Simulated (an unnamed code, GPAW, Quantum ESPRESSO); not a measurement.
# Angle-resolved view of monolayer VCl2O, part 9 of 9

How far below the vacuum do the levels of monolayer VCl2O lie, and where along the normal do they sit?

unnamed code, Quantum ESPRESSO 7.5 and GPAW 26.7.0; DFT, LDA+U, plane-wave PAW, default files, scalar-relativistic (the session's first sound run).

So far, ionisation potential, upper face (eV): step 3 (relaxing the atoms, LDA+U) 7.66; step 4 (layer-resolved bands, DOS and potential, LDA+U) 7.65; step 5 (with PBEsol, PBEsol+U) 7.55; step 7 (Quantum ESPRESSO: planar potential) 7.63.

### 10. The same cell in GPAW (continued)

Level of this step: DFT, LDA+U, PAW datasets of GPAW, plane waves, scalar-relativistic (GPAW).

Peaks of A(k,E) at the labelled points: for each region the eleven nearest the zero at most, each over 6 % of that point's highest, and the highest may be left out; weight and spread sum the levels within three half widths or 0.3 eV, so near peaks share levels. Peaks of the spectral function, the first 40 of 127 rows:

| point | weight on | E (eV) | A (1/eV) | weight near the peak | rms spread of levels (eV) |
| --- | --- | --- | --- | --- | --- |
| X | total | -3.91 | 6.71 | 3 | 0.085 |
| X | total | -3.15 | 3.64 | 1 | 0 |
| X | total | -2.49 | 5.7 | 2 | 0.051 |
| X | total | -1.91 | 9.846 | 4 | 0.092 |
| X | total | -1.03 | 7.286 | 2 | 0.013 |
| X | total | -0.67 | 10.41 | 3 | 0.008 |
| X | total | -0.27 | 7.015 | 2 | 0.01 |
| X | total | 3.27 | 3.371 | 1 | 0 |
| X | total | 4.19 | 7.198 | 3 | 0.072 |
| X | total | 4.71 | 4.448 | 3 | 0.125 |
| X | top | -3.91 | 1.24 | 0.581 | 0.087 |
| X | top | -3.15 | 0.957 | 0.276 | 0 |
| X | top | -1.91 | 3.548 | 1.432 | 0.089 |
| X | top | -1.03 | 2.443 | 0.672 | 0.013 |
| X | top | -0.67 | 3.582 | 1.04 | 0.009 |
| X | top | -0.27 | 2.221 | 0.629 | 0.01 |
| X | top | 3.27 | 0.603 | 0.179 | 0 |
| X | top | 4.07 | 1.163 | 0.375 | 0.039 |
| X | top | 4.71 | 1.049 | 0.356 | 0.082 |
| X | middle | -3.91 | 2.456 | 1.085 | 0.084 |
| X | middle | -3.13 | 0.981 | 0.237 | 0 |
| X | middle | -2.51 | 4.538 | 1.758 | 0.051 |
| X | middle | -2.11 | 0.883 | 0.361 | 0.099 |
| X | middle | -1.91 | 0.992 | 0.361 | 0.099 |
| X | middle | -1.03 | 0.531 | 0.126 | 0.013 |
| X | middle | -0.67 | 0.941 | 0.25 | 0.006 |
| X | middle | -0.27 | 1.523 | 0.46 | 0.01 |
| X | middle | 3.27 | 1.009 | 0.287 | 0 |
| X | middle | 4.21 | 4.904 | 1.805 | 0.057 |
| Γ | total | -3.41 | 3.449 | 1 | 0 |
| Γ | total | -2.25 | 11.01 | 6 | 0.119 |
| Γ | total | -2.03 | 11.49 | 8 | 0.167 |
| Γ | total | -0.97 | 7.172 | 3 | 0.088 |
| Γ | total | -0.65 | 8.457 | 5 | 0.185 |
| Γ | total | -0.39 | 7.737 | 5 | 0.193 |
| Γ | total | -0.13 | 5.701 | 4 | 0.168 |
| Γ | total | 2.19 | 3.517 | 1 | 0 |
| Γ | total | 2.65 | 3.837 | 1 | 0 |
| Γ | total | 3.07 | 6.121 | 2 | 0.039 |
| Γ | total | 3.41 | 4.056 | 1 | 0 |

From the valence-band maximum. The planar mean, electrostatic potential by z:

z (Å), planar mean, electrostatic potential (eV) and a bar from the least value:
```
        0        7.9 ##############################
        1        7.9 ##############################
        2        7.9 ##############################
        3        7.9 ##############################
        4        7.9 ##############################
        5        7.9 ##############################
        6        7.7 ##############################
        7        1.9 #####################
        8       -1.0 #################
        9      -13.0 
       10        1.1 ####################
       11       -5.9 ##########
       12        7.3 #############################
       13        7.9 ##############################
       14        7.9 ##############################
       15        7.9 ##############################
       16        7.9 ##############################
       17        7.9 ##############################
       18        7.9 ##############################
```

The DOS has structure finer than the step of the table below, so its rows give means over 0.5 eV, whole bins alone (the curve runs from -18.2 to 7.71 eV). Peaks (eV: height): -13.19: 8.53, -3.29: 6.22, -2.39: 5.91, -1.09: 5.80, -0.19: 8.22, 4.01: 5.41, 4.51: 4.21.

Table of DOS by E, zero at the valence-band maximum; means over each step:

| E (eV) | DOS (states/eV/cell) |
| --- | --- |
| -17.5 | 8.0e-5 |
| -17.0 | 0.565 |
| -16.5 | 1.67 |
| -16.0 | 1.53 |
| -15.5 | 0.234 |
| -15.0 | 0 |
| -14.5 | 0 |
| -14.0 | 0.256 |
| -13.5 | 4.33 |
| -13.0 | 3.41 |
| -12.5 | 7.8e-4 |
| -12.0 | 0 |
| -11.5 | 0 |
| -11.0 | 0 |
| -10.5 | 0 |
| -10.0 | 0 |
| -9.5 | 0 |
| -9.0 | 0 |
| -8.5 | 0 |
| -8.0 | 0 |
| -7.5 | 0 |
| -7.0 | 0 |
| -6.5 | 0 |
| -6.0 | 4.0e-5 |
| -5.5 | 0.301 |
| -5.0 | 1.06 |
| -4.5 | 0.269 |
| -4.0 | 2.60 |
| -3.5 | 4.80 |
| -3.0 | 3.76 |
| -2.5 | 4.44 |
| -2.0 | 4.85 |
| -1.5 | 2.77 |
| -1.0 | 4.47 |
| -0.5 | 4.94 |
| 0.0 | 3.74 |
| 0.5 | 0.00286 |
| 1.0 | 0 |
| 1.5 | 1.6e-4 |
| 2.0 | 0.152 |
| 2.5 | 1.16 |
| 3.0 | 1.54 |
| 3.5 | 2.41 |
| 4.0 | 4.53 |
| 4.5 | 3.72 |
| 5.0 | 2.27 |
| 5.5 | 0.704 |
| 6.0 | 0.985 |
| 6.5 | 0.520 |
| 7.0 | 0.101 |

Levels are drawn here with a half width of 0.1 eV, so heights of A(k,E) don't compare between steps with other widths.

### 11. The programs side by side

Each program ran the same cell and functional with its own potentials and basis. Levels are from each run's zero of energy.

| quantity | unnamed code | QE | GPAW |
| --- | --- | --- | --- |
| ionisation potential, upper face (eV) | 7.65 | 7.63 | 7.87 |
| level at X (eV) | -0.89 | -0.90 | -1.02 |
| level at X (eV) | -0.69 | -0.69 | -0.69 |
| level at X (eV) | -0.55 | -0.56 | -0.67 |
| level at X (eV) | -0.52 | -0.53 | -0.67 |
| level at Γ (eV) | -0.67 | -0.68 | -0.65 |
| level at Γ (eV) | -0.60 | -0.61 | -0.64 |
| level at Γ (eV) | -0.36 | -0.37 | -0.36 |
| level at Γ (eV) | -0.17 | -0.18 | -0.14 |
| level at Y (eV) | -0.82 | -0.84 | -0.96 |
| level at Y (eV) | -0.28 | -0.28 | -0.37 |
| level at Y (eV) | -0.26 | -0.28 | -0.37 |
| level at Y (eV) | -0.23 | -0.22 | -0.37 |

### 12. Results

```
ionisation potential          : 7.65 eV
electron affinity (Kohn–Sham) : 5.96 eV
```

What this shows: The valence top of monolayer VCl2O lies 7.65 eV below the vacuum and the lowest empty level 5.96 eV. The gap on the path is indirect, from a point between Γ and Y to Y. At 21.2 eV the valence spectrum has its highest listed peaks within 10.8 eV at 0.5 eV (Cl 3p), 1.3 eV (Cl 3p), 2.4 eV (Cl 3p) and 3.5 eV (Cl 3p). At 1486.7 eV the valence spectrum has its highest listed peaks within 13 eV at 0.5 eV (Cl 3p), 1.3 eV (Cl 3p), 2.4 eV (Cl 3p) and 3.5 eV (Cl 3p), and the deeper Cl 3s line at 13.5 eV is higher still. The shell named is the one with most of the intensity, cross sections included, not always the one with most states there. In the main run, from 1486.7 eV towards hard X-rays the Cl 3s share grows by 29 points, as its cross section falls more slowly with photon energy than those of the shells it gains on. With PBEsol, the ionisation potential moves from 7.65 to 7.55 eV. The plane-wave programs agree on the ionisation potential, upper face to 0.24 eV. Over the 12 levels in this table, those of QE differ from the unnamed code's by 0.011 eV on average and 0.018 eV at most, matching each to the nearest level within 0.3 eV. Over the 12 levels in this table, those of GPAW differ from the unnamed code's by 0.081 eV on average and 0.146 eV at most, matching each to the nearest level within 0.3 eV. The state is magnetic, reached from one typed start. The structure comes from a computed Materials Project entry, not from a measurement. The affinity uses the Kohn–Sham gap, which is too small, so the true affinity is lower and the true ionisation potential usually higher.

Wall times in the study that this comes from, which may hold more runs than are used here (VCl2O, 4 atoms), on shared hosts:

| program | run | level | k-mesh | cutoff | hardware | wall time |
| --- | --- | --- | --- | --- | --- | --- |
| unnamed code | SCF, states at listed k-points, fields at the nuclei and DOS | LDA+U, spin-polarised | 8×8×1 | 420 eV | 4 threads of AMD EPYC 9R14 (Zen 4) | 18 s |

Each time is that of one step. Some steps read the files of earlier runs, which need not all be listed here.

[Logs are printed without paths, hosts, clocks, repeated set-up lines and the standing remarks that a program may print on its own settings, such as how far it seeks lower states.]

[Hosts, paths, dates, database ids (printed as entryN), source tags and the programs' standing remarks are cut or masked in the printed files.]

[Maps of the electrostatic potential energy from the unnamed code leave out the sawtooth potential of an applied field or a dipole correction, so their vacuum need not be flat; work functions include it.]
